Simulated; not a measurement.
# Si2N2O (Sinoite): a band-gap study from LDA to G0W0 at the band limit

The study climbs from cheap functionals to G0W0 on Si2N2O (Sinoite) and then asks what each convergence step is worth.

Main program and level: unnamed code; density functionals, hybrids, G0W0, plane waves, PAW.

## (1) Starting point

The structure is orthorhombic, space group Cmc2_1 (No. 36). Conventional cell: a = 8.869 Å, b = 5.493 Å, c = 4.849 Å, α = 90.00°, β = 90.00°, γ = 90.00°. Si has 1 O at 1.62 Å and 3 N at 1.72 Å nearest. N has 3 Si at 1.72 Å nearest. O has 2 Si at 1.62 Å nearest. Farther neighbours and most contacts between anions are not listed.

Geometry: measured cell, ions relaxed with LDA. The runs that relaxed it are not among those shown.

## (2) LDA bands

Levels along a band path, at the cheap level, show where the edges lie and whether the meshes to come will hold them.

This step: DFT, LDA, plane waves, PAW; PAW set soft_1.

input.yaml

```yaml
crystal:
  lattice:
    - [4.4345, -2.7465, 0.0]
    - [4.4345, 2.7465, 0.0]
    - [0.0, 0.0, 4.849]
  atoms:
    - { symbol: Si, position: [0.0268637667, 0.3273850703, 0.2756089553] }
    - { symbol: Si, position: [0.9731362333, 0.6726149297, 0.7756089553] }
    - { symbol: Si, position: [0.6726149297, 0.9731362333, 0.2756089553] }
    - { symbol: Si, position: [0.3273850703, 0.0268637667, 0.7756089553] }
    - { symbol: "N", position: [0.0959594669, 0.3430010005, 0.6197741386] }
    - { symbol: "N", position: [0.9040405331, 0.6569989995, 0.1197741386] }
    - { symbol: "N", position: [0.6569989995, 0.9040405331, 0.6197741386] }
    - { symbol: "N", position: [0.3430010005, 0.0959594669, 0.1197741386] }
    - { symbol: O, position: [0.7922063002, 0.2077936998, 0.2252338121] }
    - { symbol: O, position: [0.2077936998, 0.7922063002, 0.7252338121] }
kpoints:
  mp_grid: { grid: [6, 6, 6] }
  band_path:
    path:
      - [[0.0, 0.0, 0.0], [0.5, 0.5, 0.0], [0.65410192, 0.34589808, 0.0]]
      - [[0.34589808, -0.34589808, 0.0], [0.0, 0.0, 0.0], [0.0, 0.0, -0.5], [0.34589808, -0.34589808, -0.5]]
      - [[0.65410192, 0.34589808, -0.5], [0.5, 0.5, -0.5], [0.5, 0.5, 0.0]]
      - [[0.0, 0.0, 0.0], [0.5, 0.0, 0.0], [0.5, 0.0, -0.5], [0.0, 0.0, -0.5], [0.5, 0.5, -0.5]]
    npoints: 10
hamiltonian:
  xc: lda
  pseudopotentials: { kind: paw, paw: { folder: soft_1 }, xc_functional: pbe }
scf:
  occupations: { method: fermi_dirac, width: 0.02 }
  n_extra_bands: 7
output:
  eigenvalues: true
  write_density: true
  write_potential: true
  elf: true
  volumetric_format: npy
```

Command:

```bash
$ dft run input.yaml --threads 3 --pin off --max-ram 92160MiB --backend cuda --events-out ev --progress --plain --runs-dir out --devices 1 --max-vram 13GiB
```

Numbers of over 12 decimals in the logs are rounded to 6 here.

What it wrote:

```text
scf.n_extra_bands = 7 over 24 filled bands (N_el = 48.0): the run solves 31 bands
GPUs: using 1 of 1 available (devices: 1).
Engine: dft, x86_64-unknown-linux-gnu
Pseudopotentials: kind: paw
Pseudopotential: Si, paw, valence charge 4, recommended cutoff 420 eV (normal), soft_1/Si.paw
Pseudopotential: N, paw, valence charge 5, recommended cutoff 420 eV (normal), soft_1/N.paw
Pseudopotential: O, paw, valence charge 6, recommended cutoff 420 eV (normal), soft_1/O.paw
Functional definition: SPW92
  exchange = slater_x
  correlation = pw_c
device memory: the entry about to start is reckoned to put 3.1 GiB on a device that reports 37.0 GiB free (of which the cap on the GPU budget leaves the run 13.0 GiB)
GPU FFT provider: cuFFT
GPU libraries: cuBLAS 13.8.2, cuFFT 12.4.0, cuSOLVER 12.3.4
Crystal: 10 atoms, lattice volume = 118.115 Å³
Basis set: ecut = 420 eV, 2291 PW (Γ)
Bands: 31, of which v1, the nominal top of the filled ones, is band 24 counted from 1 (23 counted from 0)
Symmetry: 4 space group operations
Space group: Cmc21 (ITA 36), of the structure as read, at distance tolerance 4.9e-5 Å
k-points: 52 of 216 (time reversal used)
Non-local potential: Si, projectors of the file, l = 0: 2, l = 1: 2, l = 2: 1
Non-local potential: N, projectors of the file, l = 0: 2, l = 1: 2, l = 2: 1
Non-local potential: O, projectors of the file, l = 0: 2, l = 1: 2, l = 2: 1
PAW form: soft (Blöchl's): semilocal exchange-correlation on the pseudo side does not see the compensation charge
PAW frozen core: Si, regenerated for the run's functional, and the local potential with it (the file was generated under x = pbe(κ = 0.804, μ = 0.219515), c = pbe(β = 0.066725))
PAW frozen core: N, regenerated for the run's functional, and the local potential with it (the file was generated under x = pbe(κ = 0.804, μ = 0.219515), c = pbe(β = 0.066725))
PAW frozen core: O, regenerated for the run's functional, and the local potential with it (the file was generated under x = pbe(κ = 0.804, μ = 0.219515), c = pbe(β = 0.066725))
PAW one-centre angular grid: Si, 110 points (default); XC on 64 Gauss nodes
PAW one-centre angular grid: N, 110 points (default); XC on 64 Gauss nodes
PAW one-centre angular grid: O, 110 points (default); XC on 64 Gauss nodes
Initial density: superposition of atomic densities (chi_scale 0.1, normalization cell, long waves kept (reshape's long-wave potential 0.08 eV rms))
Initial wavefunctions: pseudopotential atomic-orbital guess
GPU buffer pool allocated for 46656 grid points (all kernels)
GPU transforms: local potential and band sums: pruned to the plane-wave sphere, on 36×36×36
Functional: x = slater, c = lda
SCF iter   1: F=—  HF=-5061.955272 eV  |F-HF|=—  |Δ(HF+E_count)|=         —  Δρ=1.45e-1  dr2=2.66e1  ethr=3.10e-3  ⟨swp⟩=8.3  Hψ=8786  notcnv=0
preconditioner: auto → Resta (q_TF=auto, 2.348 Å⁻¹)  ε∞=3.4  [insulator: Δε(μ)=6.219 eV  Ē_g=15.435 eV  σ=0.020 eV  W_gap=1.00  n_scr=22 (ndim 8)  ℏωp=23.7 eV  f_vac=0.035  D(μ)=0.00/eV (n_scr^D=0)  ε∞_Penn≈3.4]
SCF iter   2: F=—  HF=-5053.791433 eV  |F-HF|=—  |Δ(HF+E_count)|=    8.16e0  Δρ=4.56e-2  dr2=1.52e0  ethr=3.10e-3  ⟨swp⟩=3.9  Hψ=4722  notcnv=0  defer=104
SCF iter   3: F=—  HF=-5053.410367 eV  |F-HF|=—  |Δ(HF+E_count)|=   3.81e-1  Δρ=2.25e-2  dr2=4.18e-1  ethr=3.10e-3  ⟨swp⟩=3.1  Hψ=2394  notcnv=0  defer=52
SCF iter   4: F=—  HF=-5053.284782 eV  |F-HF|=—  |Δ(HF+E_count)|=   1.26e-1  Δρ=5.78e-3  dr2=3.10e-2  ethr=8.72e-4  ⟨swp⟩=4.0  Hψ=3234  notcnv=0  defer=52
SCF iter   5: F=—  HF=-5053.277768 eV  |F-HF|=—  |Δ(HF+E_count)|=   7.01e-3  Δρ=1.66e-3  dr2=3.76e-3  ethr=6.45e-5  ⟨swp⟩=2.7  Hψ=3630  notcnv=0  defer=52
SCF iter   6: F=—  HF=-5053.278159 eV  |F-HF|=—  |Δ(HF+E_count)|=   3.91e-4  Δρ=3.50e-4  dr2=2.00e-4  ethr=7.84e-6  ⟨swp⟩=2.9  Hψ=2484  notcnv=0  defer=52
SCF iter   7: F=—  HF=-5053.278208 eV  |F-HF|=—  |Δ(HF+E_count)|=   4.91e-5  Δρ=7.47e-5  dr2=8.28e-6  ethr=4.16e-7  ⟨swp⟩=2.7  Hψ=3070  notcnv=0  defer=52
SCF iter   8: F=—  HF=-5053.278307 eV  |F-HF|=—  |Δ(HF+E_count)|=   9.86e-5  Δρ=1.26e-5  dr2=2.06e-7  ethr=1.73e-8  ⟨swp⟩=2.2  Hψ=2741  notcnv=0  defer=52
SCF iter   9: F=-5053.278307 eV  HF=-5053.278307 eV  |F-HF|=2.23e-9  |Δ(HF+E_count)|=   1.15e-7  Δρ=2.12e-6  dr2=6.80e-9  ethr=2.08e-10  ⟨swp⟩=13.1  Hψ=7369  notcnv=0
SCF 1 converged in 9 iterations: F = -5053.278307 eV  dr2 = 6.80e-9
[...]
device memory: the entry about to start is reckoned to put 1.8 GiB on a device that reports 39.0 GiB free (of which the cap on the GPU budget leaves the run 13.0 GiB)
NSCF: frozen V_eff on 114 k-points
SCF converged after 9 iterations
Free energy (F): -5053.278307 eV
Harris-Foulkes:  -5053.278307 eV  (|F-HF|=2.23e-9)
Internal energy: -5053.278307 eV  (E = F + TS)
E sigma→0 (E₀):  -5053.278307 eV
Fermi energy:    7.686750 eV
--- Per-component energies (eV) ---
  E_band       = -93.449275
  E_kinetic    = 1053.538915
  E_local      = -2208.847582  (includes V_loc(G=0)·N_el)
  E_nonlocal   = 344.093410
  E_hartree    = 794.564356
  E_xc         = -607.330151
  E_vxc        = -682.684392  (∫ρ·V_xc dr)
  E_paw        = -2724.662969  (= ΣΔE_a)
  E_vpaw       = -188.681955  (= ΣTr[D̂ρ^β])
  E_aug_tail   = 0.005322  (compensation charges beyond the density's cutoff)
  E_ewald      = -1705.490949
  E_core_change = 0.851342  (= ΣΔE_core)
  E_smearing   = -0.000000  (= −TS)
  E_closure    = 0.000000  (closes the sum)
  Σ components = -5053.278307   (vs F -5053.278307, Δ=0.00e0)
--- Band table (eV; the first three rows and the last of 52) ---
  k-point 0: bands = [... 20 lower, 3.4698, 4.1062, 4.3744, 5.2116, 10.1537, 11.5751, 11.6242, 12.3951, ... 3 higher]
  k-point 1: bands = [... 20 lower, 3.4243, 4.0437, 4.4773, 5.1786, 10.4873, 11.6035, 11.9300, 12.3404, ... 3 higher]
  k-point 2: bands = [... 20 lower, 3.3848, 3.9118, 4.7287, 5.1258, 11.2262, 11.4382, 11.5268, 11.5853, ... 3 higher]
  k-point 51: bands = [... 20 lower, 3.5841, 3.5841, 4.5599, 4.5599, 11.2031, 11.2031, 12.1146, 12.1146, ... 3 higher]
```

Run time: 10 s. Hardware: 1 × NVIDIA H100 80GB HBM3 (shared by 6 runs) with 3 threads of AMD EPYC 7R13 (Zen 3), shared host; peak memory 0.89 GiB; 17 s of CPU time.

Numbers from this step:

- filled bands: 24
- gap: 4.942 eV
- valence top at: Γ
- conduction bottom at: Γ
- least direct gap: 4.942 eV

The gap is direct, at Γ.

The electronic bands at the labelled points (eV, zero at the top of the highest nominally filled band):

| point | band 21 | band 22 | band 23 | band 24 | band 25 | band 26 | band 27 | band 28 |
| --- | --- | --- | --- | --- | --- | --- | --- | --- |
| Γ | -1.74 | -1.11 | -0.84 | 0.00 | 4.94 | 6.36 | 6.41 | 7.18 |
| halfway | -1.94 | -1.03 | -0.62 | -0.15 | 5.84 | 5.84 | 6.90 | 7.24 |
| Y | -2.28 | -1.00 | -0.49 | -0.28 | 6.30 | 6.49 | 7.02 | 7.35 |
| halfway | -2.28 | -0.92 | -0.70 | -0.36 | 6.37 | 6.57 | 7.05 | 7.36 |
| F0 | -2.16 | -1.13 | -0.71 | -0.56 | 6.42 | 6.77 | 7.18 | 7.29 |
| jump to Δ0 | -2.16 | -1.13 | -0.71 | -0.56 | 6.42 | 6.77 | 7.18 | 7.29 |
| halfway | -1.91 | -1.23 | -0.98 | -0.21 | 5.85 | 6.43 | 6.95 | 7.44 |
| Γ | -1.74 | -1.11 | -0.84 | 0.00 | 4.94 | 6.36 | 6.41 | 7.18 |
| halfway | -1.83 | -1.23 | -0.62 | -0.06 | 5.62 | 6.35 | 6.80 | 6.89 |
| Z | -1.50 | -1.50 | -0.23 | -0.23 | 5.75 | 5.75 | 6.36 | 6.36 |
| halfway | -1.46 | -1.46 | -0.61 | -0.61 | 6.38 | 6.38 | 6.41 | 6.41 |
| B0 | -1.35 | -1.35 | -1.06 | -1.06 | 6.52 | 6.52 | 6.98 | 6.98 |
| jump to G0 | -1.35 | -1.35 | -1.06 | -1.06 | 6.52 | 6.52 | 6.98 | 6.98 |
| halfway | -1.56 | -1.56 | -0.78 | -0.78 | 6.14 | 6.14 | 6.90 | 6.90 |
| T | -1.63 | -1.63 | -0.65 | -0.65 | 5.99 | 5.99 | 6.90 | 6.90 |
| halfway | -2.09 | -1.13 | -0.56 | -0.51 | 6.57 | 6.59 | 6.76 | 7.02 |
| Y | -2.28 | -1.00 | -0.49 | -0.28 | 6.30 | 6.49 | 7.02 | 7.35 |
| jump to Γ | -1.74 | -1.11 | -0.84 | 0.00 | 4.94 | 6.36 | 6.41 | 7.18 |
| halfway | -1.87 | -1.09 | -0.89 | -0.18 | 5.68 | 6.30 | 6.83 | 7.38 |
| S | -1.89 | -1.34 | -0.73 | -0.44 | 6.69 | 6.76 | 6.91 | 6.98 |
| halfway | -1.95 | -1.25 | -0.78 | -0.53 | 6.30 | 6.37 | 6.71 | 7.28 |
| R | -1.51 | -1.51 | -0.72 | -0.72 | 6.75 | 6.75 | 6.86 | 6.86 |
| halfway | -1.53 | -1.53 | -0.45 | -0.45 | 6.12 | 6.12 | 6.47 | 6.47 |
| Z | -1.50 | -1.50 | -0.23 | -0.23 | 5.75 | 5.75 | 6.36 | 6.36 |
| halfway | -1.71 | -1.71 | -0.38 | -0.38 | 5.82 | 5.82 | 6.78 | 6.78 |
| T | -1.63 | -1.63 | -0.65 | -0.65 | 5.99 | 5.99 | 6.90 | 6.90 |

Valence density in the ac plane of the conventional cell at fractional y = 0.124, with atoms of Si and N within 0.2 Å of it. It is the smooth field of the valence electrons, not physical close to the nuclei.

Values in e/Å³, 7 rows by 16 columns, each cell a mean:
```
0.0 0.2 1.4 3.3 2.2 0.4 0.1 0.1 0.1 0.1 0.2 1.4 3.3 2.1 0.3 0.1
0.0 0.1 0.8 1.9 1.3 0.3 0.1 0.3 0.3 0.2 0.2 0.9 1.9 1.2 0.2 0.0
0.0 0.1 0.1 0.2 0.2 0.1 0.1 0.1 0.1 0.1 0.1 0.2 0.2 0.2 0.1 0.0
0.2 0.1 0.1 0.2 0.1 0.1 0.0 0.0 0.0 0.0 0.1 0.1 0.2 0.1 0.1 0.2
1.9 0.7 0.3 0.3 0.3 0.1 0.0 0.0 0.0 0.0 0.1 0.2 0.3 0.2 0.5 1.5
1.7 0.7 0.2 0.2 0.2 0.1 0.0 0.0 0.0 0.0 0.1 0.2 0.3 0.2 0.5 1.4
0.2 0.2 0.6 1.1 0.6 0.1 0.0 0.0 0.0 0.0 0.1 0.4 1.1 0.8 0.3 0.2
```
Columns run along a (8.9 Å), rows up along c (4.8 Å), edges of the conventional cell, whose origin can differ from the input's. Atoms in or near the plane, at fractional coordinates: Si at (0.82, 0.22), Si at (0.18, 0.22), N at (0.78, 0.88), N at (0.22, 0.88).

Electrostatic potential energy in the ac plane of the conventional cell at fractional y = 0.124, with atoms of Si and N within 0.2 Å of it. With pseudopotentials it is smooth inside the atoms' cores, unlike the true potential.

Ten even steps from '0' (-33 eV) to '9' (12 eV), each cell a mean:
```
9997200699999999982005999
9997100489999999971004999
9998412689999999884127999
9999877888999999888789999
9999988888999999888899999
9999999999999999999999999
9998888999999999999888899
8886567899999999998655788
2561014899999999986201463
1431422799999999984042152
5740312799999999985032166
9863125899999999987312589
9987546899999999997446899
```
Columns run along a (8.9 Å; values clipped at the 3rd and 97th percentile), rows up along c (4.8 Å), edges of the conventional cell, whose origin can differ from the input's. Atoms in or near the plane, at fractional coordinates: Si at (0.82, 0.22), Si at (0.18, 0.22), N at (0.78, 0.88), N at (0.22, 0.88).

## (3) HSE06

HSE06 mixes in a quarter of exact exchange at short range. Exchange couples all pairs of k points, which makes a full band path dear, so levels are read on the mesh and at chosen points.

This step: DFT, HSE06, plane waves, PAW; PAW set soft_1.

input.yaml

```yaml
crystal:
  lattice:
    - [4.4345, -2.7465, 0.0]
    - [4.4345, 2.7465, 0.0]
    - [0.0, 0.0, 4.849]
  atoms:
    - { symbol: Si, position: [0.0268637667, 0.3273850703, 0.2756089553] }
    - { symbol: Si, position: [0.9731362333, 0.6726149297, 0.7756089553] }
    - { symbol: Si, position: [0.6726149297, 0.9731362333, 0.2756089553] }
    - { symbol: Si, position: [0.3273850703, 0.0268637667, 0.7756089553] }
    - { symbol: "N", position: [0.0959594669, 0.3430010005, 0.6197741386] }
    - { symbol: "N", position: [0.9040405331, 0.6569989995, 0.1197741386] }
    - { symbol: "N", position: [0.6569989995, 0.9040405331, 0.6197741386] }
    - { symbol: "N", position: [0.3430010005, 0.0959594669, 0.1197741386] }
    - { symbol: O, position: [0.7922063002, 0.2077936998, 0.2252338121] }
    - { symbol: O, position: [0.2077936998, 0.7922063002, 0.7252338121] }
kpoints:
  mp_grid: { grid: [4, 4, 4] }
  band_path:
    path:
      - [0.0, 0.0, 0.0]
      - [0.5, 0.5, 0.0]
      - [0.65410192, 0.34589808, 0.0]
      - [0.34589808, -0.34589808, 0.0]
      - [0.0, 0.0, -0.5]
      - [0.34589808, -0.34589808, -0.5]
      - [0.65410192, 0.34589808, -0.5]
      - [0.5, 0.5, -0.5]
    npoints: 1
hamiltonian:
  xc: hse06
  pseudopotentials: { kind: paw, paw: { folder: soft_1 } }
scf:
  occupations: { method: fixed }
  n_extra_bands: 7
output:
  eigenvalues: true
```

What it wrote:

```text
[...]
GPUs: using 1 of 1 available (devices: 1).
[...]
davidson cushion auto → on  (no smearing: the cushion is to keep the highest requested band from converging to the state above it; pin scf.eigensolver.cushion to override)
[...]
GPU FFT provider: cuFFT
GPU libraries: cuBLAS 13.8.2, cuFFT 12.4.0, cuSOLVER 12.3.4
Crystal: 10 atoms, lattice volume = 118.115 Å³
Basis set: ecut = 420 eV, 2291 PW (Γ)
[...]
Fermi energy:    4.501214 eV
[...]
--- Band table (eV; the first three rows and the last of 21) ---
  k-point 0: bands = [... 20 lower, 2.6640, 3.3348, 3.6464, 4.5012, 11.1243, 12.6349, 12.6909, 13.5136, ... 3 higher]
  k-point 1: bands = [... 20 lower, 2.5602, 3.2149, 3.8587, 4.4250, 11.8444, 12.6376, 13.1074, 13.2220, ... 3 higher]
  k-point 2: bands = [... 20 lower, 2.9351, 2.9351, 4.2445, 4.2445, 11.9883, 11.9883, 12.6544, 12.6544, ... 3 higher]
  k-point 20: bands = [... 20 lower, 2.7222, 2.7222, 3.8302, 3.8302, 12.2268, 12.2268, 13.2337, 13.2337, ... 3 higher]
[key lines of the parts left out:]
Free energy (F): -5227.296996 eV
```

Run time: 34 s. Hardware: 1 × NVIDIA H100 80GB HBM3 (shared by 6 runs) with 3 threads; peak memory 1.3 GiB; 54 s of CPU time.

Numbers from this step:

```
gap                  : 6.623 eV
valence top at       : Γ
conduction bottom at : Γ
least direct gap     : 6.623 eV
```

The gap stands +1.68 eV against LDA.

## (4) PBE0

PBE0 differs from HSE06 by long-range exchange, so the pair shows what that tail is worth.

This step: DFT, PBE0, plane waves, PAW; PAW set soft_1.

Edit input.yaml of step 3 so:

```diff
@@ -30,3 +30,3 @@
 hamiltonian:
-  xc: hse06
+  xc: pbe0
   pseudopotentials: { kind: paw, paw: { folder: soft_1 } }
```

What it wrote:

```text
[...]
GPUs: using 1 of 1 available (devices: 1).
[...]
GPU FFT provider: cuFFT
GPU libraries: cuBLAS 13.8.2, cuFFT 12.4.0, cuSOLVER 12.3.4
Crystal: 10 atoms, lattice volume = 118.115 Å³
Basis set: ecut = 420 eV, 2291 PW (Γ)
Bands: 31, of which v1, the nominal top of the filled ones, is band 24 counted from 1 (23 counted from 0)
Symmetry: 4 space group operations
[...]
k-points: 21 of 64 (time reversal used)
[...]
Fermi energy:    4.102768 eV
[...]
--- Band table (eV; the first three rows and the last of 21) ---
  k-point 0: bands = [... 20 lower, 2.2650, 2.9314, 3.2398, 4.1028, 11.4780, 13.0068, 13.0693, 13.8889, ... 3 higher]
  k-point 1: bands = [... 20 lower, 2.1603, 2.8107, 3.4548, 4.0265, 12.2032, 13.0135, 13.4889, 13.6036, ... 3 higher]
  k-point 2: bands = [... 20 lower, 2.5308, 2.5308, 3.8454, 3.8454, 12.3627, 12.3627, 13.0280, 13.0280, ... 3 higher]
  k-point 20: bands = [... 20 lower, 2.3143, 2.3143, 3.4287, 3.4287, 12.6020, 12.6020, 13.6118, 13.6118, ... 3 higher]
[key lines of the parts left out:]
Free energy (F): -5228.453735 eV
```

Run time: 48 s. Hardware: 1 × NVIDIA H100 80GB HBM3 (shared by 6 runs) with 3 threads; peak memory 1.3 GiB.

Numbers from this step:

```yaml
gap: 7.375 eV
valence_top_at: Γ
conduction_bottom_at: Γ
least_direct_gap: 7.375 eV
```

The gap stands +2.43 eV against LDA.

(Continued in part 2 of 3.)

[Paths, hosts, dates, memory and timing lines, banners, echoed tables and standing remarks are left out of the program output.]

[Logs are printed without paths, hosts, clocks, repeated set-up lines and the standing remarks that a program may print on its own settings, such as how far it seeks lower states.]

[Runs of the session that timed out or met a known fault of the program may be left out.]

[Cells called generated may have been cut or substituted from an entry of the Crystallography Open Database or the Materials Project.]

[Hosts, paths, dates, database ids (printed as entryN), source tags and the programs' standing remarks are cut or masked in the printed files.]
